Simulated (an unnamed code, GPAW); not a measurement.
# MnH2O2 (model structure): what the settings do to the optical spectrum

Aim: to see which settings the spectrum of MnH2O2 (model structure) depends on. The structure is a model built here, which may or may not match a known phase. The cell is first relaxed with the unnamed code.

Program: GPAW 26.7.0. Level of theory: DFT, LDA, plane-wave PAW (GPAW data sets), scalar-relativistic, RPA, optical limit. Results are calculated unless marked as measured.

Most raw output is cut from this account.

## (1) The structure

The cell holds 5 atoms: 1 Mn, 2 O and 2 H. Cell: a = 3.131 Å, b = 3.131 Å, c = 31.711 Å, α = 90.0°, β = 90.0°, γ = 60.0°. All Mg replaced by Mn in a single layer of MgH2O2. Vacuum lies along c. The height across the vacuum is the one that the program set for its solve, not the one typed.

## (2) Relaxation

The structure was built or cut out here, so it is relaxed before any spectrum is computed.

This step: DFT, LDA, plane-wave PAW, default files, scalar-relativistic, relaxation (unnamed code).

input.yaml reads:

```yaml
crystal:
  lattice:
    - [3.1310853705, -3.0e-10, 0.0]
    - [1.56554269, 2.7115994695, 0.0]
    - [0.0, 0.0, 19.9770838]
  atoms:
    - { symbol: Mn, position: [0.3333333333, 0.3333333333, 0.5], spin: 4.0 }
    - { symbol: O, position: [3.33333e-05, 3.33333e-05, 0.5520372] }
    - { symbol: O, position: [0.6666333333, 0.6666333333, 0.4479628] }
    - { symbol: H, position: [0.9717333333, 0.9717333333, 0.5990063] }
    - { symbol: H, position: [0.6949333333, 0.6949333333, 0.4009937] }
  periodic: [true, true, false]
magnetization:
  spin_polarized: true
kpoints:
  mp_grid: { grid: [8, 8, 1] }
scf:
  occupations: { method: fermi_dirac, width: 0.05 }
hamiltonian:
  xc: lda
output:
  forces: true
  stress: true
relax:
  f_tol: 0.02
  max_steps: 50
  cell: {}
```

On the command line:

```sh
$ dft run input.yaml --threads 1 --pin off --max-ram 4096MiB --backend cpu --events-out ev --progress --plain --runs-dir out
```

Wall time 2 min (1 thread of Arm Neoverse V1, shared host); peak memory 0.6 GiB.

With the open boundary the program solves in a cell lengthened to 31.7 Å along the normal; volumes below are of that cell.

Step by step:

```
step  energy less that of the first step (eV)  largest force component (eV/Å)  volume (Å³)
   1                                   0.0000                          1.2022       269.24
   2                                  -0.0642                          0.2587       275.37
   3                                  -0.0780                          0.1598       282.34
   4                                  -0.0818                          0.0677       283.09
   5                                  -0.0816                          0.0378       283.43
   6                                  -0.0817                          0.0071       283.36
  7*                                  -0.1002                          0.0103       283.36
   8                                  -0.0994                          0.0237       284.97
   9                                  -0.0988                          0.0004       285.66
 10*                                  -0.1011                          0.0007       285.66
```

Relaxation steps marked * repeat the geometry before them on a plane-wave basis chosen anew for their cell, so energy and pressure can jump there.

The run keeps the 4 symmetry operations that it works with, so distortions that break them were not tested.

```
cell as run  before  after  change
      a (Å)   3.131  3.225  +3.0 %
      b (Å)   3.131  3.225  +3.0 %
      γ (°)   60.00  59.99  -0.0 %
```

The atoms that moved most (Å, along periodic axes as changes of fractional coordinates times the final cell, across vacuum about the mean position):

```
atom      dx      dy      dz  length
  H5  -0.137  -0.079  -0.034   0.162
  H4   0.137   0.079   0.034   0.162
```

The relaxed structure:

```xyz
5
Lattice="3.2254 0.0004 0.0000 1.6131 2.7931 0.0000 0.0000 0.0000 31.7114" Properties=species:S:1:pos:R:3
Mn    1.6128    0.9312    9.9885
O     0.0001    0.0001   11.0279
O     3.2255    1.8622    8.9492
H     4.8387    2.7936   12.0003
H     3.2254    1.8622    7.9768
```

The relaxation ends with a largest force component of 6.6e-4 eV/Å.

## (3) Ground state

The self-consistent density comes first; it also tells whether there is a gap, which decides the occupations and the need for a Drude term.

This step: DFT, LDA, plane-wave PAW (GPAW data sets), scalar-relativistic, ground state (GPAW 26.7.0).

The cell differs from the one that the last finished run ended in (c 31.711 → 19.977 Å).

gs.py reads:

```python
from ase import Atoms
from ase.dft.bandgap import bandgap
from gpaw import GPAW, PW, FermiDirac

atoms = Atoms(['Mn', 'O', 'O', 'H', 'H'],
              cell=[[3.225187808508, -0.000000002942, 0.000000000000],
                    [1.612593906802, 2.793094572673, 0.000000000000],
                    [0.000000000000, 0.000000000000, 19.977083800000]],
              scaled_positions=[[0.333333333333, 0.333333333333, 0.500000000000],
                                [0.000000000000, 0.000000000000, 0.552026894400],
                                [0.666666666667, 0.666666666667, 0.447973105600],
                                [0.000000000000, 0.000000000000, 0.600702705100],
                                [0.666666666667, 0.666666666667, 0.399297294900]],
              pbc=[True, True, False])
atoms.set_initial_magnetic_moments([4.0, 0.0, 0.0, 0.0, 0.0])
atoms.calc = GPAW(mode=PW(450), xc='LDA', kpts={'size': (8, 8, 1), 'gamma': True},
                  occupations=FermiDirac(0.05), maxiter=150, txt='gs.txt')
print('energy (eV)', atoms.get_potential_energy())
print('Fermi level (eV)', atoms.calc.get_fermi_level())
print('valence electrons', atoms.calc.get_number_of_electrons())
print('gap (eV)', bandgap(atoms.calc, output=None)[0])
print('direct gap (eV)', bandgap(atoms.calc, direct=True, output=None)[0])
print('moments', atoms.get_magnetic_moments().round(3).tolist())
atoms.calc.write('gs.gpw')
```

On the command line:

```sh
$ OMP_NUM_THREADS=1 python gs.py
```

Read-outs, printed or worked out from the files:

```
energy       : -32.34 eV
Fermi energy : -0.2575 eV
electrons    : 29
site moments : 4.306, 0.082, 0.082, 0.007, 0.007 μB
```

There are states at the Fermi level within the smearing, so the occupations stay smeared and the carriers get a Drude term.

## (4) Bands for the response

The response needs many more empty bands than the density does.

This step: DFT, LDA, plane-wave PAW (GPAW data sets), scalar-relativistic, bands at fixed density (GPAW 26.7.0).

nscf.py reads:

```python
from ase.dft.bandgap import bandgap
from gpaw import GPAW, FermiDirac

calc = GPAW('gs.gpw').fixed_density(kpts={'size': (18, 18, 1), 'gamma': True}, nbands=62, convergence={'bands': 56},
                                    occupations=FermiDirac(0.05), txt='nscf.txt')
print('gap (eV)', bandgap(calc, output=None)[0])
print('direct gap (eV)', bandgap(calc, direct=True, output=None)[0])
print('top band over the Fermi level (eV)', min(calc.get_eigenvalues(kpt=k)[55] for k in range(len(calc.get_ibz_k_points()))) - calc.get_fermi_level())
calc.write('full.gpw', mode='all')
```

On the command line:

```sh
$ OMP_NUM_THREADS=1 python nscf.py
```

## (5) Dielectric function, RPA

Transitions between filled and empty bands, summed over the zone, give the optical response, so mesh, band count and broadening shape it.

The induced potential is part of this response.

This step: DFT, LDA, plane-wave PAW (GPAW data sets), scalar-relativistic, RPA, optical limit (GPAW 26.7.0).

df.py reads:

```python
from gpaw.response.df import DielectricFunction

df = DielectricFunction('full.gpw', frequencies={'type': 'nonlinear', 'domega0': 0.03, 'omega2': 8},
                        ecut=50,
                        eta=0.15,
                        nbands=56,
                        truncation='2D',
                        rate=0.05,
                        txt='df.txt')
for direction in ['x', 'y', 'z']:
    df.get_polarizability(xc='RPA', direction=direction, filename=f'df_{direction}.csv')
```

On the command line:

```sh
$ OMP_NUM_THREADS=1 python df.py
```

Numbers from this step:

- strongest absorbance peak: 14.12 eV
- peak absorbance: 7.057 %

The absorbance of the free sheet, E ∥ x or y by photon energy; read off at these points:

photon energy (eV), absorbance of the free sheet, E ∥ x or y (%) and a bar:
```
     0.50       1.17 ###
     1.00       0.72 #
     1.50       0.60 
     2.00       0.61 
     2.50       0.72 #
     3.00       0.67 
     3.50       0.69 
     4.00       1.09 ##
     4.50       1.44 ####
     5.00       1.97 ######
     5.50       3.10 ############
     6.00       2.74 ##########
     6.50       3.05 ###########
     7.00       4.12 ################
     7.50       5.09 #####################
     7.73       5.52 #######################
     8.00       4.83 ####################
     8.50       4.62 ###################
     9.00       3.41 #############
     9.50       3.11 ############
    10.00       3.45 #############
    10.50       4.01 ################
    11.00       4.09 ################
    11.50       4.46 ##################
    12.00       4.57 ##################
    12.50       5.28 ######################
    13.00       5.63 #######################
    13.50       5.62 #######################
    14.00       6.51 ###########################
    14.13       7.06 ##############################
    14.50       5.35 ######################
    15.00       4.89 ####################
    15.50       5.28 ######################
    15.93       5.74 ########################
    16.00       5.65 #######################
    16.50       5.11 #####################
    17.00       4.24 #################
    17.50       4.36 #################
    18.00       3.99 ################
    18.50       3.76 ###############
```

The most distinct maxima of the absorbance of the free sheet, E ∥ x or y lie at 7.73, 14.13 and 15.93 eV, the highest at 14.1 eV.

## (6) Local-field cutoff, 20 eV

The size of the dielectric matrix is changed.

df.py reads:

```python
from gpaw.response.df import DielectricFunction

df = DielectricFunction('full.gpw', frequencies={'type': 'nonlinear', 'domega0': 0.03, 'omega2': 8},
                        ecut=20,
                        eta=0.15,
                        nbands=56,
                        truncation='2D',
                        rate=0.05,
                        txt='df.txt')
for direction in ['z']:
    df.get_polarizability(xc='RPA', direction=direction, filename=f'df_{direction}.csv')
```

On the command line:

```sh
$ OMP_NUM_THREADS=1 python df.py
```

The local-field cutoff is low, so local fields may not be converged.

The Im polarisability per area has structure finer than the step of the table below, so its rows give means over 0.5 eV, whole bins alone (the curve runs from 0.305 to 19.0 eV). Peaks (eV: height): base run 0.88: 0.254, 2.55: 0.256, 4.38: 0.141, 15.05: 0.223, 17.50: 0.250; local-field cutoff, 20 eV 0.88: 0.249, 2.55: 0.252, 4.38: 0.138, 13.95: 0.217, 17.39: 0.267.

The runs together. The Im polarisability per area by photon energy; means over each step:

```
photon energy (eV)  base run (Å)  local-field cutoff, 20 eV (Å)
               1.0         0.220                          0.214
               1.5         0.142                          0.137
               2.0         0.156                          0.151
               2.5         0.227                          0.222
               3.0         0.161                          0.157
               3.5         0.137                          0.133
               4.0         0.114                          0.111
               4.5         0.123                          0.121
               5.0        0.0788                         0.0773
               5.5        0.0564                         0.0553
               6.0        0.0446                         0.0435
               6.5        0.0501                         0.0483
               7.0        0.0479                         0.0454
               7.5        0.0481                         0.0448
               8.0        0.0620                         0.0581
               8.5        0.0909                         0.0841
               9.0        0.0881                         0.0812
               9.5        0.0855                         0.0812
              10.0        0.0887                         0.0860
              10.5         0.101                          0.100
              11.0         0.122                          0.121
              11.5         0.138                          0.135
              12.0         0.171                          0.161
              12.5         0.176                          0.165
              13.0         0.179                          0.170
              13.5         0.196                          0.190
              14.0         0.211                          0.209
              14.5         0.209                          0.199
              15.0         0.218                          0.202
              15.5         0.200                          0.182
              16.0         0.182                          0.169
              16.5         0.174                          0.173
              17.0         0.183                          0.200
              17.5         0.238                          0.255
              18.0         0.215                          0.225
              18.5         0.191                          0.196
```

## (7) Carrier damping, 0.01 eV

The Drude term's damping is changed.

df.py reads:

```python
from gpaw.response.df import DielectricFunction

df = DielectricFunction('full.gpw', frequencies={'type': 'nonlinear', 'domega0': 0.03, 'omega2': 8},
                        ecut=50,
                        eta=0.15,
                        nbands=56,
                        truncation='2D',
                        rate=0.01,
                        txt='df.txt')
for direction in ['x']:
    df.get_polarizability(xc='RPA', direction=direction, filename=f'df_{direction}.csv')
```

On the command line:

```sh
$ OMP_NUM_THREADS=1 python df.py
```

The absorbance of the free sheet has structure finer than the step of the table below, so its rows give means over 1 eV, whole bins alone (the curve runs from 0.305 to 19.0 eV). Peaks (eV: height): base run 7.7: 5.53, 14.1: 7.06, 15.9: 5.74; carrier damping, 0.01 eV 7.7: 5.52, 14.1: 7.06, 15.9: 5.74.

The runs together. The absorbance of the free sheet by photon energy; means over each step:

```
photon energy (eV)  base run (%)  carrier damping, 0.01 eV (%)
                 1         0.712                         0.655
                 2         0.566                         0.554
                 3         0.728                         0.724
                 4          1.11                          1.11
                 5          2.18                          2.18
                 6          2.85                          2.85
                 7          4.10                          4.10
                 8          5.00                          5.00
                 9          3.59                          3.58
                10          3.42                          3.42
                11          4.26                          4.26
                12          4.77                          4.77
                13          5.56                          5.56
                14          6.03                          6.03
                15          5.01                          5.01
                16          5.45                          5.45
                17          4.49                          4.49
                18          3.97                          3.97
```

The strongest peak stays at 14.1 eV.

## (8) One more variant

In this try the input is made faulty on purpose, to show what that does.

df.py: that of step 7 with these lines changed.

```diff
@@ -7,5 +7,5 @@
                         truncation='2D',
-                        rate=0.01,
+                        rate=0.05,
                         txt='df.txt')
-for direction in ['x']:
+for direction in ['w']:
     df.get_polarizability(xc='RPA', direction=direction, filename=f'df_{direction}.csv')
```

On the command line:

```sh
$ OMP_NUM_THREADS=1 python df.py
```

The run ended with an error.

The fault put into the input: a direction that is no axis.

The base run's input doesn't have this fault.

## (9) Broadening, 0.3 eV

Only the lines' width or shape changes, not the transitions.

df.py: that of step 8 with these lines changed.

```diff
@@ -4,3 +4,3 @@
                         ecut=50,
-                        eta=0.15,
+                        eta=0.3,
                         nbands=56,
@@ -9,3 +9,3 @@
                         txt='df.txt')
-for direction in ['w']:
+for direction in ['x']:
     df.get_polarizability(xc='RPA', direction=direction, filename=f'df_{direction}.csv')
```

On the command line:

```sh
$ OMP_NUM_THREADS=1 python df.py
```

This step gave:

| Quantity | Value |
| --- | --- |
| peak absorbance | 6.154 % |

[end of part 1 of 2]

[Machine, clock and banner lines and Python warnings are left out of the logs.]

[Logs are printed without paths, hosts, clocks, repeated set-up lines and the standing remarks that a program may print on its own settings, such as how far it seeks lower states.]

[Hosts, paths, dates, database ids (printed as entryN), source tags and the programs' standing remarks are cut or masked in the printed files.]
